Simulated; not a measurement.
# MgF2 (P4_2/mnm): Sb_F, q = +1, part 2 of 2

Wanted: the geometry of Sb_F at charge +1 in MgF2 (P4_2/mnm), and the states that it brings. We take a cell of 72 host atoms with 1 F taken out and 1 Sb put in.

Plane-wave PAW DFT, PBEsol; relaxation and single points of a defect supercell at fixed charge in a uniform background.

So far. Step 2 (Relaxing the atoms, PBEsol): Among the atoms that came to bonding distance: F27–Sb28 2.16 Å (from 2.82).

### Step 3. Single point

Level of this step: plane-wave PAW DFT, PBEsol; single point of a charged defect supercell on the structure relaxed with PBEsol; PAW set soft_1.

The relaxed structure is kept and the sampling changed to a 2×2×2 shifted mesh. This run also reports how far each state near the gap is spread, and the spin density at the nuclei.

The sampling is now a 2×2×2 shifted mesh.

Input file qp1_M1.point/input.yaml:

```yaml
crystal:
  checkpoint: "../qp1_M1.relax.run"
  host: checkpoint
total_charge: 1
basis:
  ecutwfc: 420
  xc_grid: 2
hamiltonian:
  xc: pbesol
  pseudopotentials: { kind: paw, paw: { folder: soft_1 }, xc_functional: pbe }
kpoints:
  mp_grid: { grid: [2, 2, 2], shift: [0.5, 0.5, 0.5] }
magnetization:
  spin_polarized: true
  initial_magnetization: 1
  spin_locking: { lock_magnetization: hard }
scf:
  occupations: { method: fermi_dirac, width: 0.01 }
  max_iter: 100
output:
  forces: true
  eigenvalues: true
  charged_corrections:
    epsilon: [2.03, 2.03, 2.06]
    static_epsilon: [5.73, 5.73, 4.84]
    defect_position: [0.401731, 0.598269, 0.5]
  eigenstates: { localisation: true }
  populations: true
  efg: {}
checkpoint:
  read: "../qp1_M1.relax.run"
  write: "../qp1_M1.point.run"
  compress: false
  write_wavefunctions: false
  write_every: 100000
```

Started as:

```sh
dft run input.yaml --threads 4 --pin off --max-ram 15073MiB --backend cpu --events-out ev --progress --plain --runs-dir out
```

Numbers of over 12 decimals in the logs are rounded to 6 here.

Output:

```text
[...]
crystal.checkpoint: the structure is that of <dir>, a `relax` run, at its step 24: its result, under pbesol at a charge of 1 e; 72 atoms read, 0 with a starting moment; crystal.structure_sha256 for this input is
Sb: output.efg is read without spin–orbit coupling, which moves field gradients at and beside such atoms by some per cent and up to a factor of two; PAW files take it under magnetization.noncollinear and magnetization.spin_orbit
[...]
Crystal: 72 atoms, lattice volume = 791.292 Å³
Basis set: ecut = 420 eV, 15483 PW (Γ), exchange–correlation on 128×128×128 points (8 copies of the dense FFT grid, shifted against one another)
Bands: 364, of which v1, the nominal top of the filled ones, is band 292 counted from 1 (291 counted from 0)
Symmetry: 1 space group operations
[...]
k-points: 4 of 8 (time reversal used)
[...]
Stability of the state it starts from, as read at its close in the collinear treatment: not read negative (Ritz values of 1 − χ₀K, real part plus size of imaginary part, from 1.2 to 1.5, by its mixing steps under no symmetry); [...]
Starting moments: Σ|m| = 1 μB on 72 of 72 sites; this step starts from the density that it was given
[...]
iter 1 solved again at ethr=7.91e-8 eV; its pass at ethr=3.10e-3 eV (dr2=4.61e-4 eV) is discarded
[...]
SCF iter   5: F=-90037.497617 eV  HF=-90037.497617 eV  |F-HF|=3.25e-9  |Δ(HF+E_count)|=   8.40e-9  Δρ=6.54e-7 (↑5.51e-7 ↓6.54e-7)  dr2=8.00e-9  dr2_m=4.62e-10  M=1.000 μB ∫|m|=1.059 μB  ethr=6.19e-12  ⟨swp⟩=4.2  Hψ=8114  notcnv=0
SCF 1 converged in 5 iterations: F = -90037.497617 eV  dr2 = 8.00e-9
[...]
SCF converged after 5 iterations
Magnetization: 1.0000 μB (292.0000 up, 291.0000 down)
Absolute magnetization: 1.0587 μB (∫|ρ↑−ρ↓|, with the PAW one-centre terms)
[...]
Per-site moments (μB) at R_I (Å): [(0.000146642, 0.819121), (8.990258271739863e-6, 0.814233), (0.000242868, 0.815289), [... 69 left out ...]
Free energy (F): -90037.497617 eV
[...]
Internal energy: -90037.497617 eV  (E = F + TS)
E sigma→0 (E₀):  -90037.497617 eV
Fermi energy:    7.451286 (↑ 7.503211, ↓ 7.203677) eV
[...]
--- Forces (eV/Å), atoms counted from 1 ---
  atom   1  Mg     0.00108804     0.00228840     0.00138940
  atom   2  Mg     0.00515569    -0.00136991     0.00176227
  [... 6 atoms left out ...]
  atom   9  F     -0.00007648    -0.00547911    -0.00207704
  [... 5 atoms left out ...]
  atom  15  F     -0.00195716    -0.01156202     0.00292536
  [... 11 atoms left out ...]
  atom  27  F      0.00164940     0.00930225    -0.00124914
  atom  28  Sb    -0.00608749     0.00609616     0.01280333
  [... 5 atoms left out ...]
  atom  34  F      0.00653097    -0.00073599     0.00688561
  [... 13 atoms left out ...]
  atom  48  F      0.00737391    -0.00569153     0.00031775
  [... 13 atoms left out ...]
  atom  62  Mg    -0.00500653     0.00396095     0.00812850
  [... 2 atoms left out ...]
  atom  65  F      0.00558504     0.00337685    -0.00457820
  [... 2 atoms left out ...]
  atom  68  Mg    -0.00933390     0.00336082    -0.00678406
  [... 2 atoms left out ...]
  atom  71  F      0.00419485    -0.00021956     0.00362272
  [... 1 atom left out ...]
  max |Σ_I F_I| component: 6.03e-5 eV/Å
--- PAW observables at the nuclei: V_zz in 10²¹ V/m², potentials from the cell's mean, atoms counted from 1 ---
  [... 16 lines on atoms farther from the defect left out ...]
  atom   9  F  V_zz =    -4.774263   η = 0.2563   by run symmetry: allowed
            electrostatic potential = -736.043062 V   contact ρ = 3114.958401 e/Å³   contact ρ_s (e/Å³): all electrons +0.222327, valence +0.252388
  [... 10 lines on atoms farther from the defect left out ...]
  atom  15  F  V_zz =    -4.657731   η = 0.4326   by run symmetry: allowed
[...]
atom  27  F  V_zz =    +9.544597   η = 0.9840   by run symmetry: allowed
[...]
atom  28  Sb V_zz =  +110.963839   η = 0.9305   by run symmetry: allowed
[...]
atom  34  F  V_zz =    -5.646241   η = 0.3505   by run symmetry: allowed
[...]
atom  48  F  V_zz =    -4.969564   η = 0.0483   by run symmetry: allowed
[...]
atom  62  Mg V_zz =    +0.694291   η = 0.5770   by run symmetry: allowed
[...]
atom  65  F  V_zz =    -4.823895   η = 0.3992   by run symmetry: allowed
[...]
atom  68  Mg V_zz =    +0.840284   η = 0.2871   by run symmetry: allowed
[...]
atom  71  F  V_zz =    -5.117821   η = 0.3378   by run symmetry: allowed
[...]
F Makov-Payne    = n/a  (the rows are of the electrons' constant alone; dft place-levels tells what screens the charge)
[...]
--- Band table (eV; the first three rows and the last of 8) ---
[...]
[... further k-points left out ...]
--- Löwdin populations: 72 sites ---
  site symbol       q [e]    m [muB]
     0     Mg      8.3424     0.0007
     1     Mg      8.3419     0.0001
  [... 6 atoms left out ...]
     8      F      7.7707     0.0089
  [... 5 atoms left out ...]
    14      F      7.7626    -0.0000
  [... 11 atoms left out ...]
    26      F      7.6182     0.0076
    27     Sb     15.0264     0.8069
  [... 5 atoms left out ...]
    33      F      7.7641     0.0083
  [... 13 atoms left out ...]
    47      F      7.7735     0.0009
  [... 13 atoms left out ...]
    61     Mg      8.3943     0.0193
  [... 2 atoms left out ...]
    64      F      7.7710     0.0014
  [... 2 atoms left out ...]
    67     Mg      8.3817     0.0047
  [... 2 atoms left out ...]
    70      F      7.7733     0.0043
  [... 1 atom left out ...]
  spilling = 0.004315 (of n_electrons = 583.000000)
```

Run time: 2.2 min. Hardware: 4 threads of Intel Xeon Platinum 8175M at 2.50GHz (Skylake/Cascade Lake), shared host; peak memory 5.5 GiB; 8.5 min of CPU time.

Reading the cycles: dr2 is the Hartree energy of the density residual (eV), the measure of convergence; HF is the Harris–Foulkes estimate of the energy, which meets the free energy F at convergence.

Under PBEsol at a 2×2×2 shifted mesh the largest force component on this structure is 0.01 eV/Å.

States next to the filling edge at the first k-point, on the run's own zero (eigenstates.tsv). The participation number counts the atoms that a state is spread over, of 72; bands count from 0.

```tsv
spin	band	energy (eV)	occupation	participation	largest share on	share
down	285	2.382	1.00	18.0	F59	0.11
down	286	2.450	1.00	18.8	F5	0.15
down	287	2.536	1.00	13.2	F70	0.14
down	288	2.597	1.00	5.3	F33	0.41
down	289	2.758	1.00	4.1	F33	0.47
down	290	6.488	1.00	3.9	Sb28	0.48
down	291	7.915	0.00	3.4	Sb28	0.52
down	292	8.322	0.00	3.7	Sb28	0.49
down	293	10.268	0.00	64.7	Sb28	0.03
down	294	11.382	0.00	54.2	F69	0.04
down	295	11.522	0.00	55.0	F60	0.04
up	286	2.418	1.00	19.8	F33	0.11
up	287	2.498	1.00	13.6	F16	0.15
up	288	2.547	1.00	12.2	F33	0.23
up	289	2.699	1.00	5.4	F33	0.40
up	290	6.282	1.00	3.8	Sb28	0.49
up	291	6.978	1.00	3.3	Sb28	0.53
up	292	8.030	0.00	3.6	Sb28	0.49
up	293	10.245	0.00	65.3	F69	0.03
up	294	11.371	0.00	53.9	F69	0.04
up	295	11.507	0.00	55.3	F60	0.04
up	296	11.623	0.00	56.3	F53	0.04
```

Under PBEsol at the first k-point of a 2×2×2 shifted mesh, the highest filled state is spin up, spread over 3 of 72 atoms, and the lowest empty one, 0.94 eV above it, is spin down, spread over 3 of 72 atoms.

Löwdin populations of the atoms near the centre, and their excess over far atoms of the same element, which can also hold differences between inequivalent host sites (the log counts sites from 0):

```tsv
atom	distance from the centre (Å)	electrons	excess
Sb28	0.83	15.026	-
Mg68	2.20	8.382	0.039
Mg62	2.21	8.394	0.052
F48	2.64	7.774	0.000
F27	2.68	7.618	-0.155
F15	2.70	7.763	-0.011
F9	2.87	7.771	-0.003
F65	2.89	7.771	-0.003
```

The largest moments in the atoms' spheres: Sb28 0.15, F33 0.06, F29 0.02, F22 0.02, F9 0.01, F34 0.01 μB.

Contact couplings A = (2/3) μ0 ge μB gN μN ρs / (2S h), for each element's most abundant magnetic isotope:

```tsv
atom	isotope	distance from the centre (Å)	contact spin density (e/Å³)	A (MHz)
F33	19F	3.06	0.854	532.7
F22	19F	3.07	0.325	202.4
F29	19F	3.39	0.255	159.0
F9	19F	2.87	0.222	138.6
F34	19F	3.01	0.214	133.4
Sb28	121Sb	0.83	-0.559	-89.2
F71	19F	2.95	0.101	63.2
F12	19F	3.26	0.0778	48.5
F66	19F	3.39	0.0533	33.2
F35	19F	3.28	0.0508	31.7
```

### Step 4. Results

```
charge                                                                 : +1
total moment                                                           : 1.00 μB, locked in the input
energy gained in the first finished relaxation of this state as set up : 11.77 eV, from the randomly displaced start
largest displacement from the ideal sites                              : 1.76 Å
neighbours of Sb28                                                     : F 2.16, F 2.58, Mg 2.71, Mg 2.80, F 2.85, Mg 2.86, F 2.86 Å
move of Sb28 off its site                                              : 0.83 Å
highest filled state at the first k-point                              : spin up, spread over 3 of 72 atoms
lowest empty state at the first k-point                                : 0.94 eV above it, spin down, spread over 3 of 72 atoms
largest contact hyperfine coupling                                     : 533 MHz (19F, F33)
```

What this shows: At charge +1 the cell relaxes by 11.77 eV from its start (a figure that depends in part on that start) in its first finished relaxation; after the last one (PBEsol) atoms stand up to 1.76 Å from the ideal sites; at the first k-point the highest filled state is spread over 3 of 72 atoms and the lowest empty one lies 0.94 eV above it. The energy fell by 11.774 eV from the randomly displaced start; against the sites as typed, Mg25 ends farthest off, by 1.76 Å, once the mean shift is taken out. Sb28 ends 0.83 Å from where it was put, so the defect's name tells the start alone. Limits: PBEsol makes the gap too small and tends to spread out bound carriers; spin–orbit coupling, which can matter with heavy atoms, is left out.

[Logs are printed without paths, hosts, clocks, repeated set-up lines and the standing remarks that a program may print on its own settings, such as how far it seeks lower states.]

[Hosts, paths, dates, database ids (printed as entryN), source tags and the programs' standing remarks are cut or masked in the printed files.]

[A defect's name tells the site on which it was built; relaxed atoms can leave that site.]

[For some hosts the program warned that the k-mesh of the response run may be too coarse for force constants and the static dielectric constant; such warnings are not shown here.]
